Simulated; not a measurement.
# Where F_N puts its levels in the gap of GaN (P6_3mc)

Wanted: the transition levels of a substitutional impurity in GaN (P6_3mc), from a cell of 72 host atoms with 1 N taken out and 1 F put in.

Program: an electronic-structure code. Level of theory: place-levels on r2SCAN runs: charge-transition levels and formation energies with image-charge correction and potential alignment at the atomic sites; PAW set soft_1. Results are calculated unless marked as measured.

The experiments to compare with:

For GaN, wurtzite (bulk crystal), “Thermoelectric Properties of GaN with Carrier Concentration Modulation: An Experimental and Theoretical Investigation” (2020, arxiv:2008.11387) quotes earlier work: band gap (direct gap at Gamma, literature experimental value) 3.4 eV [Rounded literature gap quoted in passing in the theory part; sample, method and …].

### Step 1. Starting point

The cell holds 72 atoms: 36 Ga, 35 N and 1 F. Cell: a = 9.550 Å, b = 9.550 Å, c = 10.368 Å, α = 90.0°, β = 90.0°, γ = 120.0°. It derives from GaN (space group P6_3mc). Nearest the centre at fractional (0.556, 0.444, 0.438): F35 at 0.00 Å, Ga26 at 1.95 Å, Ga58 at 1.95 Å, Ga34 at 1.95 Å, Ga33 at 1.95 Å, N28 at 3.18 Å, N32 at 3.18 Å, N60 at 3.18 Å.

As a file:

```xyz
72
Lattice="9.5498 0.0000 0.0000 -4.7749 8.2704 0.0000 0.0000 0.0000 10.3677" Properties=species:S:1:pos:R:3 pbc="T T T"
Ga    1.5916    0.9189    2.5873
Ga    0.0000    1.8379    5.1792
N     1.5916    0.9189    4.5405
N     0.0000    1.8379    1.9486
Ga    1.5916    0.9189    7.7711
Ga    0.0000    1.8379   10.3630
N     1.5916    0.9189    9.7243
N     0.0000    1.8379    7.1324
Ga    0.0000    3.6757    2.5873
Ga   -1.5916    4.5947    5.1792
N     0.0000    3.6757    4.5405
N    -1.5916    4.5947    1.9486
Ga    0.0000    3.6757    7.7711
Ga   -1.5916    4.5947   10.3630
N     0.0000    3.6757    9.7243
N    -1.5916    4.5947    7.1324
Ga   -1.5916    6.4325    2.5873
Ga   -3.1833    7.3515    5.1792
N    -1.5916    6.4325    4.5405
N    -3.1833    7.3515    1.9486
Ga   -1.5916    6.4325    7.7711
Ga   -3.1833    7.3515   10.3630
N    -1.5916    6.4325    9.7243
N    -3.1833    7.3515    7.1324
Ga    4.7749    0.9189    2.5873
Ga    3.1833    1.8379    5.1792
N     4.7749    0.9189    4.5405
N     3.1833    1.8379    1.9486
Ga    4.7749    0.9189    7.7711
Ga    3.1833    1.8379   10.3630
N     4.7749    0.9189    9.7243
N     3.1833    1.8379    7.1324
Ga    3.1833    3.6757    2.5873
Ga    1.5916    4.5947    5.1792
F     3.1833    3.6757    4.5405
N     1.5916    4.5947    1.9486
Ga    3.1833    3.6757    7.7711
Ga    1.5916    4.5947   10.3630
N     3.1833    3.6757    9.7243
N     1.5916    4.5947    7.1324
Ga    1.5916    6.4325    2.5873
Ga    0.0000    7.3515    5.1792
N     1.5916    6.4325    4.5405
N     0.0000    7.3515    1.9486
Ga    1.5916    6.4325    7.7711
Ga    0.0000    7.3515   10.3630
N     1.5916    6.4325    9.7243
N     0.0000    7.3515    7.1324
Ga    7.9582    0.9189    2.5873
Ga    6.3665    1.8379    5.1792
N     7.9582    0.9189    4.5405
N     6.3665    1.8379    1.9486
Ga    7.9582    0.9189    7.7711
Ga    6.3665    1.8379   10.3630
N     7.9582    0.9189    9.7243
N     6.3665    1.8379    7.1324
Ga    6.3665    3.6757    2.5873
Ga    4.7749    4.5947    5.1792
N     6.3665    3.6757    4.5405
N     4.7749    4.5947    1.9486
Ga    6.3665    3.6757    7.7711
Ga    4.7749    4.5947   10.3630
N     6.3665    3.6757    9.7243
N     4.7749    4.5947    7.1324
Ga    4.7749    6.4325    2.5873
Ga    3.1833    7.3515    5.1792
N     4.7749    6.4325    4.5405
N     3.1833    7.3515    1.9486
Ga    4.7749    6.4325    7.7711
Ga    3.1833    7.3515   10.3630
N     4.7749    6.4325    9.7243
N     3.1833    7.3515    7.1324
```

Screening for the image-charge correction: ε∞ = (5.83, 5.83, 6.02), ε0 = (10.10, 10.10, 11.19), computed on the host (DFPT, PBEsol, on the r2SCAN cell), and a cell off the functional's own equilibrium shifts the ionic part.

The cell's shortest repeat is 9.5 Å.

### Step 2. The runs of each charge state

A transition level is the Fermi level at which two charge states cost the same, so each charge needs its own total energy, at its own relaxed structure.

Each atom starts 0.05 Å or so off its site in a random direction: a symmetric start keeps its symmetry, and would miss off-centre moves and Jahn–Teller distortions. Forces are taken at one point at (¼, ¼, ¼). The cell holds 1 electron more than the neutral one, with a uniform background that keeps it neutral on the whole. The electron count is odd, so at least one spin is unpaired; this run locks the moment at 1 μB.

The sampling was tested on the host first: at the k-points planned (1x1x1 shifted 0.25 0.25 0.25) its energy lies -0.023 eV an atom from the dense-mesh value, a large miss, so this sampling is coarse for the host.

One of the inputs; charge, spin and start change from state to state.

qm1_M1.relax/input.yaml

```yaml
crystal:
  lattice:
    - [3.18327254, 0.0, 0.0]
    - [-1.59163627, 2.75679489, 0.0]
    - [0.0, 0.0, 5.18383161]
  atoms:
    - { symbol: Ga, position: [0.66666667, 0.33333333, 0.49910624] }
    - { symbol: Ga, position: [0.33333333, 0.66666667, 0.99910624] }
    - { symbol: "N", position: [0.66666667, 0.33333333, 0.87589376] }
    - { symbol: "N", position: [0.33333333, 0.66666667, 0.37589376] }
  supercell: [3, 3, 2]
  defects: [{ substitution: { at: 34, symbol: F } }]
total_charge: -1
basis:
  ecutwfc: 500
  xc_grid: 2
hamiltonian:
  xc: r2scan
  pseudopotentials: { kind: paw, paw: { folder: soft_1 } }
kpoints:
  mp_grid: { grid: [1, 1, 1], shift: [0.25, 0.25, 0.25] }
magnetization:
  spin_polarized: true
  initial_magnetization: 1
  spin_locking: { lock_magnetization: hard }
scf:
  occupations: { method: fixed }
  max_iter: 100
output:
  forces: true
  charged_corrections: { epsilon: [5.83, 5.83, 6.02], static_epsilon: [10.1, 10.1, 11.19] }
relax:
  f_tol: 0.02
  max_steps: 80
  random_displacement: { amplitude: 0.05, seed: 9209 }
checkpoint:
  write: "../qm1_M1.relax.run"
  compress: false
  write_wavefunctions: true
  write_every: 100000
```

Started as:

```bash
$ dft run input.yaml --threads 4 --pin off --max-ram 15073MiB --backend cpu --events-out ev --progress --plain --runs-dir out
```

Defect states can disperse in a cell of this size, so the energy is taken again at a 2×2×2 shifted mesh, on the relaxed structure.

The run of this state that the levels use, under r2SCAN:

qm1_M1.point/input.yaml

```yaml
crystal:
  checkpoint: "../qm1_M1.relax.run"
  host: checkpoint
total_charge: -1
basis:
  ecutwfc: 500
  xc_grid: 2
hamiltonian:
  xc: r2scan
  pseudopotentials: { kind: paw, paw: { folder: soft_1 } }
kpoints:
  mp_grid: { grid: [2, 2, 2], shift: [0.5, 0.5, 0.5] }
magnetization:
  spin_polarized: true
  initial_magnetization: 1
  spin_locking: { lock_magnetization: hard }
scf:
  occupations: { method: fermi_dirac, width: 0.01 }
  max_iter: 100
output:
  forces: true
  eigenvalues: true
  charged_corrections:
    epsilon: [5.83, 5.83, 6.02]
    static_epsilon: [10.1, 10.1, 11.19]
    defect_position: [0.555556, 0.444444, 0.437947]
  eigenstates: { localisation: true }
  populations: true
  efg: {}
  band_densities: [{ bands: [v1, v1] }, { bands: [c1, c1] }]
  write_density: true
  write_potential: true
  volumetric_format: npy
checkpoint:
  read: "../qm1_M1.relax.run"
  write: "../qm1_M1.point.run"
  compress: false
  write_wavefunctions: false
  write_every: 100000
```

Relaxations under r2SCAN at one point at (¼, ¼, ¼); times on 4 threads of Arm Neoverse V1, shared host:

```csv
charge,moment (μB),occupations,outcome,steps,largest displacement against the far atoms (Å),time
−1,1,fixed,converged,13,1.29,17 min
0,0,fixed,converged,17,0.97,9.8 min
+1,1,fixed,converged,11,0.65,15 min
+2,0,fixed,converged,9,0.31,4.8 min
```

Single points under r2SCAN at a 2×2×2 shifted mesh; times on 4 threads of Arm Neoverse V1, shared host:

```csv
charge,moment (μB),occupations,outcome,time
−1,1,fermi-dirac,converged,8.6 min
0,0,fermi-dirac,converged,3.3 min
+1,1,fermi-dirac,converged,7 min
+2,0,fermi-dirac,converged,3.3 min
```

Distances (Å) from F35 to the nearest atoms after relaxation with r2SCAN:

```csv
charge,moment (μB),1.,2.,3.,4.,5.,6.
−1,1,Ga 1.87,Ga 2.14,Ga 2.19,N 2.48,N 2.51,N 2.54
0,0,Ga 1.92,Ga 1.95,Ga 2.25,N 2.55,N 2.55,Ga 2.75
+1,1,Ga 2.03,Ga 2.03,Ga 2.07,Ga 2.65,N 2.73,N 2.76
+2,0,Ga 2.17,Ga 2.17,Ga 2.19,Ga 2.29,N 3.16,N 3.16
```

### Step 3. Placing the levels, r2SCAN

A charged cell interacts with its images and the background, and its potential has another zero than the host's. place-levels removes the first by a point-charge model, screened by the static dielectric constant since the ions have relaxed around the charge, and the second by comparing potentials at atoms far from the defect.

The host is a run of the defect-free crystal in the same cutoffs, grids and k-points, so that basis and sampling errors cancel in part in the differences. The host is run in a cell of 4 atoms on a matching mesh. Its band edges are searched through the zone by a band path, so the gap is smaller than, or equal to, that on the mesh. Chemical potentials are energies per atom of N (N2 molecule) and F (F2 molecule), run with the same functional and cutoff.

levels.point.yaml

```yaml
host:
  run: host.point.run
states: [qm1_M1.point.run, q0.point.run, qp1_M1.point.run, qp2.point.run]
geometry_from:
  qm1_M1.point.run: qm1_M1.relax.run
  q0.point.run: q0.relax.run
  qp1_M1.point.run: qp1_M1.relax.run
  qp2.point.run: qp2.relax.run
  host.point.run: host.relax.run
chemical_potentials:
  "N":
    energy: -384.814403
    dataset: "<sha256 of the dataset>"
  F:
    energy: -806.862156
    dataset: "<sha256 of the dataset>"
epsilon: [5.83, 5.83, 6.02]
static_epsilon: [10.1, 10.1, 11.19]
vertical:
  - { from: qm1_M1.point.run, to: qm1_M1.point_neutral.run }
  - { from: qp1_M1.point.run, to: qp1_M1.point_neutral.run }
  - { from: qp2.point.run, to: qp2.point_neutral.run }
```

Started as:

```bash
$ dft place-levels levels.point.yaml -- --threads 4 --pin off --max-ram 15073MiB
```

Numbers of over 12 decimals in the logs are rounded to 6 here.

What it wrote:

```text
[... repeated set-up lines and file paths are left out, and long positions are rounded to six places ...]
(+2/+1) 2.277 eV above the valence edge, 0.075 eV under the conduction edge; not on the lower envelope
(+1/0) 1.922 eV above the valence edge, 0.430 eV under the conduction edge; not on the lower envelope
(0/-1) 2.804 eV above the valence edge (+3.479 eV without the band-filling correction), in the conduction band
(+2/0) 2.099 eV above the valence edge, 0.253 eV under the conduction edge: charges between them are lowest nowhere
formation energy of charge +2: -3.534 eV with the Fermi level at the valence edge
formation energy of charge +1: -1.257 eV with the Fermi level at the valence edge
formation energy of charge 0: +0.665 eV with the Fermi level at the valence edge
formation energy of charge -1: +3.469 eV with the Fermi level at the valence edge
vertical -1 to 0: no energy, since no alignment is typed
  the change from vertical[0].from (qm1_M1.point.run) to vertical[0].to (qm1_M1.point_neutral.run): by its potential at epsilon [5.83, 5.83, 6.02] it stands at 0.565 0.449 0.492, with an rms radius of about 2.1 Å (0.9 1.8 0.5 Å across the planes of the cell's [...]
vertical +1 to 0: no energy, since no alignment is typed
  the change from vertical[1].from (qp1_M1.point.run) to vertical[1].to (qp1_M1.point_neutral.run): by its potential at epsilon [5.83, 5.83, 6.02] it stands at 0.617 0.495 0.486, with an rms radius of about 2.5 Å (1.5 1.4 1.5 Å across the planes of the cell's [...]
vertical +2 to 0: no energy, since no alignment is typed
  the change from vertical[2].from (qp2.point.run) to vertical[2].to (qp2.point_neutral.run): by its potential at epsilon [5.83, 5.83, 6.02] it stands at 0.538 0.462 0.451, with an rms radius of about 3.9 Å (2.1 2.1 2.5 Å across the planes of the cell's [...]
  edges by r2scan, gap 2.352 eV; the host is sampled to repeats of 19.10 Å
  the defect's cells are sampled to repeats of 19.10 Å, like sampling
  charge +2: -150794.5958 eV with its correction of +0.739 eV, at epsilon [10.1, 10.1, 11.19], aligned at sites: -0.0501 eV, mean over 33 atomic sites at or beyond 4.77 Å from the defect at [0.5556, 0.4444, 0.4379], with -0.004754 for the charge's moments and [...]
  charge +1: -150782.8495 eV with its correction of +0.198 eV, at epsilon [10.1, 10.1, 11.19], aligned at sites: -0.0122 eV, mean over 33 atomic sites at or beyond 4.77 Å from the defect at [0.5556, 0.4444, 0.4379], with +0.004005 for the charge's moments and [...]
  charge 0: +0.000 eV for its dipole among its images, +0.000 omitted
  charge -1: -150758.5086 eV with its correction of +0.167 eV, at epsilon [10.1, 10.1, 11.19], aligned at sites: +0.0428 eV, mean over 33 atomic sites at or beyond 4.77 Å from the defect at [0.5556, 0.4444, 0.4379], with +0.013610 for the charge's moments and [...]
  of states[3] (qp2.point.run): it parts from the run at its places by a charge that spreads by about 2.1 Å along one vector (1.4 Å or more is wide), by its potential at epsilon [5.83, 5.83, 6.02], taken for that of held ions (one typed too small widens it), [...]
  of states[2] (qp1_M1.point.run): it parts from the run at its places by a charge that spreads by about 1.5 Å along one vector (1.4 Å or more is wide), by its potential at epsilon [5.83, 5.83, 6.02], taken for that of held ions (one typed too small widens [...]
  of states[1] (q0.point.run): its displacements don't fall off away from the defect: farther atoms stand 0.022 Å off the host's places. [...]
  of states[0] (qm1_M1.point.run): it parts from the run at its places by a charge that spreads by about 1.8 Å along one vector (1.4 Å or more is wide), by its potential at epsilon [5.83, 5.83, 6.02], taken for that of held ions (one typed too small widens [...]
  of vertical[0].from (qm1_M1.point.run): its displacements don't fall off away from the defect: farther atoms stand 0.025 Å off the host's places. [...]
  of vertical[0].to (qm1_M1.point_neutral.run): its displacements don't fall off away from the defect: farther atoms stand 0.025 Å off the host's places. [...]
  of vertical[1].from (qp1_M1.point.run): its displacements don't fall off away from the defect: farther atoms stand 0.011 Å off the host's places. [...]
  of vertical[1].to (qp1_M1.point_neutral.run): its displacements don't fall off away from the defect: farther atoms stand 0.011 Å off the host's places. [...]
  of vertical[2].from (qp2.point.run): it parts from the run at its places by a charge that spreads by about 2.1 Å along one vector (1.4 Å or more is wide), by its potential at epsilon [5.83, 5.83, 6.02], taken for that of held ions (one typed too small [...]
```

It took 0.52 s on 4 threads of Arm Neoverse V1, shared host.

(Part 1 of 2 ends here.)

[Logs are printed without paths, hosts, clocks, repeated set-up lines and the standing remarks that a program may print on its own settings, such as how far it seeks lower states.]

[Hosts, paths, dates, database ids (printed as entryN), source tags and the programs' standing remarks are cut or masked in the printed files.]

[Where a table of states has a column of steps, it counts the stored structures, which are thinned; the runs took as many ionic steps or more.]

[A defect's name tells the site on which it was built; relaxed atoms can leave that site.]

[For some hosts the program warned that the k-mesh of the response run may be too coarse for force constants and the static dielectric constant; such warnings are not shown here.]
